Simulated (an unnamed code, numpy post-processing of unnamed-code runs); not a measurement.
# Pisarenko plot of p-type CaMoO₄ at 300 K: slope, density-of-states mass and Seebeck coefficient at two heavier dopings

A Pisarenko plot shows the Seebeck coefficient |S| against the logarithm of the carrier density. It is often used to read an effective mass from thermopower data, and to judge how far doping can go before the thermopower is lost. Here both uses are tried on computed values for p-type CaMoO₄ in its tetragonal scheelite phase, where the true mass of the bands is also known. The first attempt at the mass contains an error, which is found and corrected further on.

## From the Boltzmann equation to a straight line

Let ε be the hole energy measured from the band edge into the band, μ the Fermi level on the same scale, and f the Fermi function. The Boltzmann equation in the relaxation-time approximation gives

|S| = (1/eT) ∫ σ(ε)(ε − μ)(−∂f/∂ε) dε / ∫ σ(ε)(−∂f/∂ε) dε

Here σ(ε) is proportional to τv²g. In a parabolic band v² ∝ ε and the density of states g ∝ ε^(1/2). With a constant relaxation time τ, σ ∝ ε^(3/2), and all prefactors cancel.

Put t = ε/k_BT, η = μ/k_BT and F_j(η) = ∫₀^∞ t^j dt/(exp(t − η) + 1). Integration by parts gives ∫ t^p(−∂f/∂t) dt = pF_(p−1), so

|S| = (k_B/e)[(5/3)F₃/₂(η)/F₁/₂(η) − η]

The density follows from g(ε) = 4π(2m_d)^(3/2) ε^(1/2)/h³, both spins included:

n = N(2/√π)F₁/₂(η), N = 2(2πm_dk_BT/h²)^(3/2)

Far from degeneracy f ≈ exp(η − t). Then F₁/₂ = (√π/2)e^η and F₃/₂ = (3√π/4)e^η. Their ratio is 3/2, η = ln(n/N), and

|S| = (k_B/e)[5/2 − ln(n/N)]

The slope against ln n is −k_B/e for any such band. The mass enters only through the height of the line; at n = 10¹⁸ cm⁻³ the intercept a obeys

ln(N/10¹⁸ cm⁻³) = ae/k_B − 5/2

For the first degeneracy correction, let z = e^η and keep the next term, f ≈ ze^(−t) − z²e^(−2t). This multiplies the limiting form of F_j by 1 − z/2^(j+1). With x = n/N,

x = z − z²/√8, hence η = ln x + x/√8

(5/3)F₃/₂/F₁/₂ = (5/2)(1 + x/2^(5/2))

|S| = (k_B/e)[5/2 − ln x + cx], c = 5/2^(7/2) − 1/√8 = 0.0884

## The fitted line

The Seebeck values, averaged over the diagonal of the tensor, come from the unnamed code runs with LDA density-functional theory. Starting structures of one or more of these runs were taken from the Crystallography Open Database.

| quantity | symbol | value | unit | origin |
| --- | --- | --- | --- | --- |
| temperature | T | 300 | K | setting of the series |
| first withheld doping | n_1^* | 3.0×10²⁰ | cm⁻³ | setting of the series |
| second withheld doping | n_2^* | 1.0×10²¹ | cm⁻³ | setting of the series |
| ∣S∣ at the lightest fitted doping, 3×10¹⁸ cm⁻³ | ∣S_0∣ | 620.2 | µV/K | computed [1] |

[1] Computed: unnamed-code runs, post-processed, DFT LDA, scalar-relativistic, plane waves, PAW.

Constants: k_B = 8.6173×10⁻⁵ eV/K; m_0 = 9.1094×10⁻³¹ kg; h = 6.6261×10⁻³⁴ J s; k_B = 1.3806×10⁻²³ J/K.

Four dopings are fitted by least squares, with X = ln(n/10¹⁸ cm⁻³).

Fitted rows, X = ln(n/10¹⁸ cm⁻³); u = X less its mean, w = |S| less its mean; the sums of the last two columns are S_xx and S_xy (computed: unnamed-code runs, post-processed, DFT LDA, scalar-relativistic, plane waves, PAW):

| n (cm⁻³) | X | ∣S∣ (µV/K) | u | w | u² | u·w |
| --- | --- | --- | --- | --- | --- | --- |
| 3×10¹⁸ | 1.099 | 620.2 | −1.7530 | 149.77 | 3.0730 | −262.55 |
| 1×10¹⁹ | 2.303 | 516.7 | −0.5490 | 46.27 | 0.3014 | −25.40 |
| 3×10¹⁹ | 3.401 | 422.9 | 0.5490 | −47.53 | 0.3014 | −26.09 |
| 1×10²⁰ | 4.605 | 321.9 | 1.7530 | −148.53 | 3.0730 | −260.37 |
| sum | 11.408 | 1881.7 |  |  | 6.7488 | −574.41 |
| mean | 2.8520 | 470.43 |  |  |  |  |

The slope and the intercept are

b = S_xy/S_xx = (−574.41)/6.7488 = −85.11 µV/K

a = 470.43 − (−85.11) × 2.8520 = 713.16 µV/K

Residuals of the line, |S| less (intercept + slope × X) (arithmetic):

| X | ∣S∣ | line | residual |
| --- | --- | --- | --- |
| 1.099 | 620.2 | 619.62 | 0.58 |
| 2.303 | 516.7 | 517.15 | −0.45 |
| 3.401 | 422.9 | 423.70 | −0.80 |
| 4.605 | 321.9 | 321.23 | 0.67 |

The root of the sum of squared residuals over 4 − 2 = 2 is s = 0.90 µV/K. The signs run plus, minus, minus, plus, so this is curvature rather than noise. The universal value for comparison is

k_B/e = 8.6173×10⁻⁵ V/K × 10⁶ µV/V = 86.17 µV/K

Two lighter dopings, left out of the fit, help to locate the curvature.

Further members of the series, neither fitted nor withheld (lighter or heavier dopings) (computed: unnamed-code runs, post-processed, DFT LDA, scalar-relativistic, plane waves, PAW):

| n (cm⁻³) | ∣S∣ (µV/K) |
| --- | --- |
| 1×10¹⁷ | 913.1 |
| 1×10¹⁸ | 714.8 |

The drop in |S| is nearly the same over the decades from 10¹⁷ to 10¹⁸ and from 10¹⁸ to 10¹⁹ cm⁻³, and about 3 µV/K smaller over the one up to 10²⁰ cm⁻³. The bend lies at the heavy end.

## The mass, first attempt

The bend also affects the fitted intercept, so N is better taken from the lightest fitted row, |S₀| = 620.2 µV/K at 3×10¹⁸ cm⁻³.

At 300 K lattice vibrations scatter the holes. For acoustic phonons τ ∝ ε^(−1/2), so σ ∝ ε, and the constant in the bracket becomes ∫t²e^(−t)dt/∫te^(−t)dt = 2. This gives

N = 3×10¹⁸ × exp(620.2/86.17 − 2) = 5.424×10²⁰ cm⁻³

With 10⁶ converting cm⁻³ to m⁻³,

m_d = (N/2)^(2/3) h²/(2πk_BT)

m_d = (5.424×10²⁰ × 10⁶/2)^(2/3) × (6.6261×10⁻³⁴)²/(2π × 1.3806×10⁻²³ × 300)/(9.1094×10⁻³¹) = 7.76 m₀

## The check and the fault

The integrated density of states of the same bands gives 5.60 m₀ at 300 K. The mass from |S| is too large by a factor of about 1.4, far too much for rounding.

The factor identifies the fault. For a constant A in the bracket, N ∝ exp(−A) and m_d ∝ exp(−2A/3). Lowering A by 1/2 raises the mass by e^(1/3), which is about 1.4. Whatever scatters holes in a real crystal, these Seebeck values were computed with a constant relaxation time, for which A = 5/2. The straight line could not reveal the error, because A and ln N enter it only as a sum.

The corrected values are

N = 3×10¹⁸ × exp(620.2/86.17 − 2.5) = 3.29×10²⁰ cm⁻³

m_d = (3.29×10²⁰ × 10⁶/2)^(2/3) × (6.6261×10⁻³⁴)²/(2π × 1.3806×10⁻²³ × 300)/(9.1094×10⁻³¹) = 5.56 m₀

This mass counts all valleys together. The same recipe applied to each row gives the following masses.

Mass that the same recipe gives from each fitted row (a rise at the heaviest rows holds the degeneracy that the recipe omits) (arithmetic):

| n (cm⁻³) | m_d (m₀) |
| --- | --- |
| 3×10¹⁸ | 5.56 |
| 1×10¹⁹ | 5.57 |
| 3×10¹⁹ | 5.61 |
| 1×10²⁰ | 5.73 |

The rise to the last row is about 3%. There x is about 0.3, and the omitted term cx accounts for roughly 2%. The remainder suggests a small departure from the parabolic band.

## Two heavier dopings

At 3.0×10²⁰ cm⁻³ the fitted line gives

|S₁| = 713.16 − 85.11 × ln(3.0×10²⁰/10¹⁸) = 227.7 µV/K

With x₁ = 3.0×10²⁰/3.29×10²⁰ = 0.9119, the corrected law gives

|S₁| = 86.17 × (2.5 − ln 0.9119 + 0.0884 × 0.9119) = 230.3 µV/K

At 1.0×10²¹ cm⁻³, x₂ = 1.0×10²¹/3.29×10²⁰ = 3.04. The line and the corrected law give

|S₂| = 713.16 − 85.11 × ln(1.0×10²¹/10¹⁸) = 125 µV/K

|S₂| = 86.17 × (2.5 − ln 3.04 + 0.0884 × 3.04) = 143 µV/K

An expansion in x has no claim to validity at x = 3, so the full integrals are needed as a control. Evaluating F₁/₂ by quadrature and varying η until (2/√π)F₁/₂(η) = 3.04 gives η₂ = 2.14.

Fermi integrals at that η (arithmetic):

| j | F_j(η) |
| --- | --- |
| 1/2 | 2.688 |
| 3/2 | 6.082 |

|S₂| = 86.17 × (5/3 × 6.082/2.688 − 2.14) = 141 µV/K

| quantity | model | reference value | unit | model less reference |
| --- | --- | --- | --- | --- |
| ∣S∣ at 3×10²⁰ cm⁻³, fitted line | 227.7 | 234.6 (a) | µV/K | −6.9 (−2.9 %) |
| the same, with the degeneracy term | 230.3 | 234.6 (a) | µV/K | −4.3 (−1.8 %) |
| ∣S∣ at 1×10²¹ cm⁻³, fitted line | 125 | 152 (a) | µV/K | −27.0 (−17.8 %) |
| the same, with the degeneracy term | 143 | 152 (a) | µV/K | −9.0 (−5.9 %) |
| the same, parabolic band with the full integrals | 141 | 152 (a) | µV/K | −11 (−7.2 %) |
| size of the slope: k_B/e against the fitted one | 86.17 | 85.11 (b) | µV/K | +1.1 (+1.2 %) |
| density-of-states mass, against the value from the integrated density of states at 300 K | 5.56 | 5.60 (c) | m₀ | −0.040 (−0.7 %) |

(a) Full calculation of the withheld doping, by unnamed-code runs, post-processed, DFT LDA, scalar-relativistic, plane waves, PAW.

(b) The fit above.

(c) Full calculation, as in [1].

## What the comparison shows

The references are fuller calculations on the same LDA bands, not measurements. They test the parabolic model and leave the bands themselves untested.

The fitted slope is 1.2% smaller in size than k_B/e. Degeneracy has the right sign and explains much of this, since the local slope is −(k_B/e)(1 − cx). The mass agrees with state counting to 0.7%, equivalent to a shift of only about 0.01 in the constant 5/2.

The straight line fails at the heavier doping, where it is 27 µV/K too low. Continued further it would reach zero, which a parabolic band never does. The degeneracy term removes most of the miss. Its 143 µV/K lies closer to the reference than the exact parabolic 141 µV/K only because the truncated series errs upwards.

The remaining 11 µV/K belongs to the band model. Using 5.60 m₀ instead of 5.56 m₀ would raise |S| by only about 1 µV/K. The sign argues for extra states deeper in the valence band, from non-parabolicity or further valleys or bands: they hold the added holes with a smaller shift of the Fermi level, which keeps |S| higher. The smaller miss of the corrected law at 3.0×10²⁰ cm⁻³ has the same sign.

The model and the reference calculations alike assume rigid bands and fully ionised dopants, and omit phonon drag, so the comparison does not test these points. If holes in this ionic oxide become self-trapped, band transport itself is the wrong starting point.

## The input that limits the accuracy

For the computed series A is fixed, and the band shape limits the predictions at heavy doping. For a mass read from a measured |S|, the scattering constant A is the weakest input. Since m_d ∝ exp(−2A/3), acoustic phonons (A = 2) would raise the inferred mass by a factor of about 1.4, while ionised impurities (A = 4) would lower it by a factor of about 2.7. By contrast, an error of 1 µV/K in |S₀| changes the mass by less than 1%.

Wall times in the study that this comes from, which may hold more runs than are used here (unnamed code, CaMoO4, 12 atoms, k-mesh 6×6×6, cutoff 420 eV), all on 4 threads of Intel Xeon at 2.50GHz (Skylake/Cascade Lake), shared host:

| run | level | dense mesh | wall time |
| --- | --- | --- | --- |
| relaxation of atoms | PBEsol | – | 44 s |
| SCF | LDA | – | 12 s |
| SCF, dense-mesh levels and bands, from a saved state | LDA | 10×10×10 | 43 s |

Each time is that of one step. Some steps read the files of earlier runs, which need not all be listed here.
